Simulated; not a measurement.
## CoSi (P2_13): mode 22 T against volume, fitted and tested on a withheld row

The database entry behind the starting cell differs from later determinations by our own check (0.1 to 0.3 % short, probably kX units), so it need not match the best structure at ambient conditions.

System: CoSi (P2_13), 4 Si and 4 Co in the cell. From the study “CoSi (P2_13): zone-centre modes under pressure”.

Method: DFT LDA, scalar-relativistic, plane waves, PAW; PAW set soft_1. Settings shared by all rows: cutoff 420 eV. These are harmonic frequencies at zero temperature: anharmonic shifts, linewidths and thermal expansion are left out. The runs are without spin polarisation, although Co often carries a moment. The PAW files were made for PBE; the program adapts parts of them to the functional of the run, but their partial waves stay those of PBE, an approximation that was not tested in this session. Only the zone centre was solved, so an instability at another wavevector cannot show here.

Each mode is tracked from rest by its pattern, and modes that stay within 0.3 cm⁻¹ of each other stand once; shape and atoms are relaxed in each cell where symmetry leaves them free; all runs use 8×8×8 k points and Methfessel-Paxton smearing of 0.2 eV.

The table, with one value held back:

| volume (Å³/atom) | mode 22 T (cm⁻¹) |
| --- | --- |
| 9.2624 | 528.6 |
| 9.4682 | 510.2 |
| 9.674 | 492.5 |
| 9.8799 | ? |
| 10.086 | 459.6 |
| 10.189 | 451.8 |
| 10.292 | 444.3 |
| 10.497 | 429.8 |
| 10.703 | 416.2 |
| 10.909 | 403.6 |

**Question.** Choose a law, fit it, and give the withheld mode 22 T (volume = 9.8799 Å³/atom).

**Law.** A mode obeys ln ω = const − γ ln V where its Grüneisen parameter γ is constant; over this range γ drifts, so a cubic in u = ln(V/10.189) is fitted. In symbols, ln ω = c0 + c1 u + c2 u² + c3 u³, with mode 22 T in cm⁻¹.

**Fit.** Least squares on 9 rows gives c0 = 6.1132, c1 = -1.6739, c2 = 0.050148 and c3 = 3.595.

| volume (Å³/atom) | ln ω | computed | fit | computed − fit |
| --- | --- | --- | --- | --- |
| 9.2624 | 6.2702 | 528.6 | 528.55 | 0.05 |
| 9.4682 | 6.2348 | 510.2 | 510.23 | -0.03 |
| 9.674 | 6.1995 | 492.5 | 492.58 | -0.08 |
| 10.086 | 6.1304 | 459.6 | 459.53 | 0.07 |
| 10.189 | 6.1132 | 451.8 | 451.78 | 0.02 |
| 10.292 | 6.0965 | 444.3 | 444.24 | 0.06 |
| 10.497 | 6.0633 | 429.8 | 429.87 | -0.07 |
| 10.703 | 6.0312 | 416.2 | 416.28 | -0.08 |
| 10.909 | 6.0004 | 403.6 | 403.54 | 0.06 |

At u = 0 the slope gives γ = −c1 = 1.67, and γ changes by −2 c2 = -0.1 per unit of ln V.

**Prediction.** At volume = 9.8799 Å³/atom, the fit gives ln ω = 6.1647, so the law predicts 475.66 cm⁻¹. The computed value is 475.6 cm⁻¹, within one unit of its last digit of the prediction. The row lies between fitted rows, so this is an interpolation.

Wall times in the study that this comes from, which may hold more runs than are used here (LDA, CoSi, 8 atoms, cutoff 420 eV), all on 4 threads of Arm Neoverse V1, shared host:

| run | k-mesh | runs | wall time |
| --- | --- | --- | --- |
| cell relaxation | 4×4×4 | 1 | 6.7 s |
| cell relaxation | 8×8×8 | 2 | 21 to 26 s each |
| DFPT phonons | 8×8×8 | 10 | 1.9 to 2.2 min each |
| relaxation of atoms | 8×8×8 | 9 | 18 to 25 s each |

[Hosts, paths, dates, database ids (printed as entryN), source tags and the programs' standing remarks are cut or masked in the printed files.]
